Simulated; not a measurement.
# How many bands does the GW gap of NaNbO3 (R-3) need?, part 2 of 2

How do accuracy and time trade against each other in G0W0 on NaNbO3 (R-3)?

G0W0 on LDA, plane waves, PAW. Known limits of the many-body steps: not at the basis limit; no spin-orbit coupling; coarse k mesh.

So far. Step 4 (703 empty bands, screening to 180 eV): Against the run with 4×4×4 mesh, 326 empty bands, screening to 108 eV, the gap moves by +0.05 eV. Step 5 (Changing the k mesh: 2×2×2 mesh, 326 empty bands …): Against the run with 4×4×4 mesh, 326 empty bands, screening to 108 eV, the gap moves by +0.04 eV.

**6. Changing the frequency model: 4×4×4 mesh, 703 empty bands, screening to 180 eV, plasmon pole**

A plasmon pole stands in for the full frequency dependence of the screening; this run shows what that costs in accuracy. Bands and cutoff differ from the step before, so it is read against an earlier run that matches them.

Contents of input.yaml:

```yaml
crystal:
  lattice:
    - [2.6675, 1.5400818431, 5.2036666667]
    - [-2.6675, 1.5400818431, 5.2036666667]
    - [0.0, -3.0801636861, 5.2036666667]
  atoms:
    - { symbol: Na, position: [0.3582440726, 0.3582440726, 0.3582440726] }
    - { symbol: Na, position: [0.6417559274, 0.6417559274, 0.6417559274] }
    - { symbol: Nb, position: [0.149572231, 0.149572231, 0.149572231] }
    - { symbol: Nb, position: [0.850427769, 0.850427769, 0.850427769] }
    - { symbol: O, position: [0.5598637174, 0.9713129731, 0.1832226027] }
    - { symbol: O, position: [0.1832226027, 0.5598637174, 0.9713129731] }
    - { symbol: O, position: [0.9713129731, 0.1832226027, 0.5598637174] }
    - { symbol: O, position: [0.4401362826, 0.0286870269, 0.8167773973] }
    - { symbol: O, position: [0.8167773973, 0.4401362826, 0.0286870269] }
    - { symbol: O, position: [0.0286870269, 0.8167773973, 0.4401362826] }
kpoints:
  mp_grid: { grid: [4, 4, 4] }
hamiltonian:
  xc: lda
scf:
  occupations: { method: fixed }
gw:
  n_empty_bands: 703
  ecut_chi: 180.0
  qp_bands: [v3, c3]
  qp_kpoints: band_edges
  screening: { model: godby_needs }
```

Run with:

```sh
> dft run input.yaml --threads 3 --pin off --max-ram 92160MiB --backend cuda --events-out ev --progress --plain --runs-dir out --devices 1 --max-vram 13GiB
```

Numbers of over 12 decimals in the logs are rounded to 6 here.

Log:

```text
GPUs: using 1 of 1 available (devices: 1).
[...]
GPU FFT provider: cuFFT
GPU libraries: cuBLAS 13.8.2, cuFFT 12.4.0, cuSOLVER 12.3.4
Crystal: 10 atoms, lattice volume = 128.265 Å³
Basis set: ecut = 420 eV, 2489 PW (Γ)
Bands: 50, of which v1, the nominal top of the filled ones, is band 40 counted from 1 (39 counted from 0)
Symmetry: 6 space group operations
[...]
k-points: 14 of 64
[...]
1    39      5.3976   -25.7219     4.2771   -20.8107  0.7757     4.7612     4.7635  root
[...]
13    40      5.4153   -25.9956     4.2895   -21.0775  0.7764     4.7845     4.7868  root
    13    41      9.9622   -13.2855    -5.2319   -20.0063  0.8089    11.4631    11.4512  root
    13    42     10.4435   -13.8498    -5.0562   -20.4197  0.8021    11.9754    11.9572  root
    13    43     10.5495   -14.6979    -4.9371   -21.1953  0.7983    12.1209    12.1098  root
[key lines of the parts left out:]
SCF converged after 7 iterations
Free energy (F): -15160.417861 eV
Fermi energy:    5.516099 eV
```

Wall time 2.6 min (1 × NVIDIA H100 80GB HBM3 (shared by 6 runs) with 3 threads of AMD EPYC 7R13 (Zen 3), shared host); peak memory 5.7 GiB; 5.6 min of CPU time.

Numbers from this step:

* bands summed: 743
* plasmon-pole fit frequency: 29.33 eV
* RPA ε∞ on this mesh (eigenvalues): 2.832, 4.402, 4.402
* plane waves in the screening matrix: 713
* G0W0 gap on the mesh: 6.209 eV
* k of the valence top: 0, -0.5, -0.5
* k of the conduction bottom: 0, -0.5, -0.5
* starting gap on the mesh: 4.129 eV
* least direct G0W0 gap on the computed points: 6.209 eV

Against the run with 4×4×4 mesh, 703 empty bands, screening to 180 eV, the gap moves by +0.06 eV.

**7. Changing the files and raising the bands: 4×4×4 mesh, 1042 empty bands, screening to 234 eV, hard PAW files**

Other atomic data (hard PAW) test the pseudisation: the cutoff goes from 420 to 930 eV, with the same valence electrons. Bands and screening cutoff change too, so the step is no clean test of the files.

Changes to input.yaml since step 6:

```diff
@@ -20,2 +20,3 @@
   xc: lda
+  pseudopotentials: { kind: paw, source: dft }
 scf:
@@ -23,6 +24,6 @@
 gw:
-  n_empty_bands: 703
-  ecut_chi: 180.0
+  n_empty_bands: 1042
+  ecut_chi: 234.0
   qp_bands: [v3, c3]
   qp_kpoints: band_edges
-  screening: { model: godby_needs }
+  screening: { model: contour_deformation }
```

Log:

```text
GPUs: using 1 of 1 available (devices: 1).
[...]
GPU FFT provider: cuFFT
GPU libraries: cuBLAS 13.8.2, cuFFT 12.4.0, cuSOLVER 12.3.4
Crystal: 10 atoms, lattice volume = 128.265 Å³
Basis set: ecut = 930 eV, 8191 PW (Γ)
Bands: 50, of which v1, the nominal top of the filled ones, is band 40 counted from 1 (39 counted from 0)
Symmetry: 6 space group operations
[...]
k-points: 14 of 64
[...]
1    39      5.3188   -25.7269     4.0454   -20.8176  0.7363     4.4425     4.4550  root
[...]
13    40      5.3365   -25.9992     4.0467   -21.0832  0.7385     4.4549     4.4673  root
    13    41      9.8861   -13.2753    -5.5200   -19.9949  0.7729    11.1073    11.0856  root
    13    42     10.3643   -13.8368    -5.3844   -20.4053  0.7621    11.5716    11.5484  root
    13    43     10.4732   -14.6860    -5.2779   -21.1821  0.7595    11.7149    11.6914  root
[key lines of the parts left out:]
SCF converged after 9 iterations
Free energy (F): -15176.028672 eV
Fermi energy:    5.437416 eV
```

Run time: 5.9 min. Hardware: 1 × NVIDIA H100 80GB HBM3 (shared by 6 runs) with 3 threads; peak memory 5.6 GiB; 11 min of CPU time.

This step gave:

```yaml
bands_summed: 1082
rpa_eps_infinity_on_this_mesh_eigenvalues: 2.837, 4.399, 4.399
plane_waves_in_the_screening_matrix: 1051
g0w0_gap_on_the_mesh: 6.174 eV
k_of_the_valence_top: 0, -0.5, -0.5
k_of_the_conduction_bottom: 0, -0.5, -0.5
starting_gap_on_the_mesh: 4.130 eV
least_direct_g0w0_gap_on_the_computed_points: 6.174 eV
```

Against the run with 4×4×4 mesh, 703 empty bands, screening to 180 eV, the gap moves by +0.03 eV.

**8. Convergence and cost**

Times are wall times on 1 × NVIDIA H100 80GB HBM3 (shared by 6 runs) with 3 threads of AMD EPYC 7R13 (Zen 3), shared host, good to a factor of about two.

| mesh | files | frequency | bands summed | cutoff (eV) | start (eV) | G0W0 (eV) | time | host memory (GiB) |
| --- | --- | --- | --- | --- | --- | --- | --- | --- |
| 4×4×4 | default PAW | contour deformation | 155 | 54 | 4.129 | 6.219 | 11 s | 1.2 |
| 4×4×4 | default PAW | contour deformation | 366 | 108 | 4.129 | 6.094 | 30 s | 1.5 |
| 4×4×4 | default PAW | contour deformation | 743 | 180 | 4.129 | 6.145 | 54 s | 2.5 |
| 2×2×2 | default PAW | contour deformation | 366 | 108 | 4.123 | 6.135 | 7 s | 1.2 |
| 4×4×4 | default PAW | plasmon pole | 743 | 180 | 4.129 | 6.209 | 2.6 min | 5.7 |
| 4×4×4 | hard PAW | contour deformation | 1082 | 234 | 4.130 | 6.174 | 5.9 min | 5.6 |

The parts of the quasiparticle energy at the two band edges (eV; QP = start + Σx + Σc − Vxc):

| run | edge | start | Σx | Σc | Vxc | Z | QP |
| --- | --- | --- | --- | --- | --- | --- | --- |
| 155 bands | valence top | 5.52 | -25.83 | 4.69 | -20.98 | 0.75 | 5.35 |
| 155 bands | conduction bottom | 9.65 | -13.66 | -4.48 | -20.06 | 0.79 | 11.57 |
| 366 bands | valence top | 5.52 | -25.83 | 4.42 | -20.98 | 0.74 | 5.08 |
| 366 bands | conduction bottom | 9.65 | -13.66 | -4.87 | -20.06 | 0.78 | 11.17 |
| 743 bands | valence top | 5.52 | -25.83 | 4.17 | -20.98 | 0.74 | 4.83 |
| 743 bands | conduction bottom | 9.65 | -13.66 | -5.07 | -20.06 | 0.78 | 10.98 |

**9. Outcome**

| Quantity | Value |
| --- | --- |
| 155 bands, 54 eV | 6.219 eV |
| 366 bands, 108 eV | 6.094 eV |
| 743 bands, 180 eV | 6.145 eV |
| mesh and start | 4×4×4, LDA |

What this shows: From 155 to 743 bands the gap moves by −0.07 eV while the time grows 4.7-fold. Σc changes by −0.52 eV at the valence top and −0.59 eV at the conduction bottom, so the levels themselves move more than the gap between them. The gap turns back along the series, so no limit is drawn from it. On the 2×2×2 mesh in place of 4×4×4 the gap differs by +0.04 eV, of which −0.01 eV is already in the start. The plasmon-pole model gives +0.06 eV against contour deformation, 3 % of the correction, and saved no time in this program. With hard PAW files and 1082 bands the gap is 6.17 eV. The many-body steps are scalar-relativistic: spin-orbit coupling is not in them.

[Paths, hosts, dates, memory and timing lines, banners, echoed tables and standing remarks are left out of the program output.]

[Logs are printed without paths, hosts, clocks, repeated set-up lines and the standing remarks that a program may print on its own settings, such as how far it seeks lower states.]

[Runs of the session that timed out or met a known fault of the program may be left out.]

[Cells called generated may have been cut or substituted from an entry of the Crystallography Open Database or the Materials Project.]

[Hosts, paths, dates, database ids (printed as entryN), source tags and the programs' standing remarks are cut or masked in the printed files.]
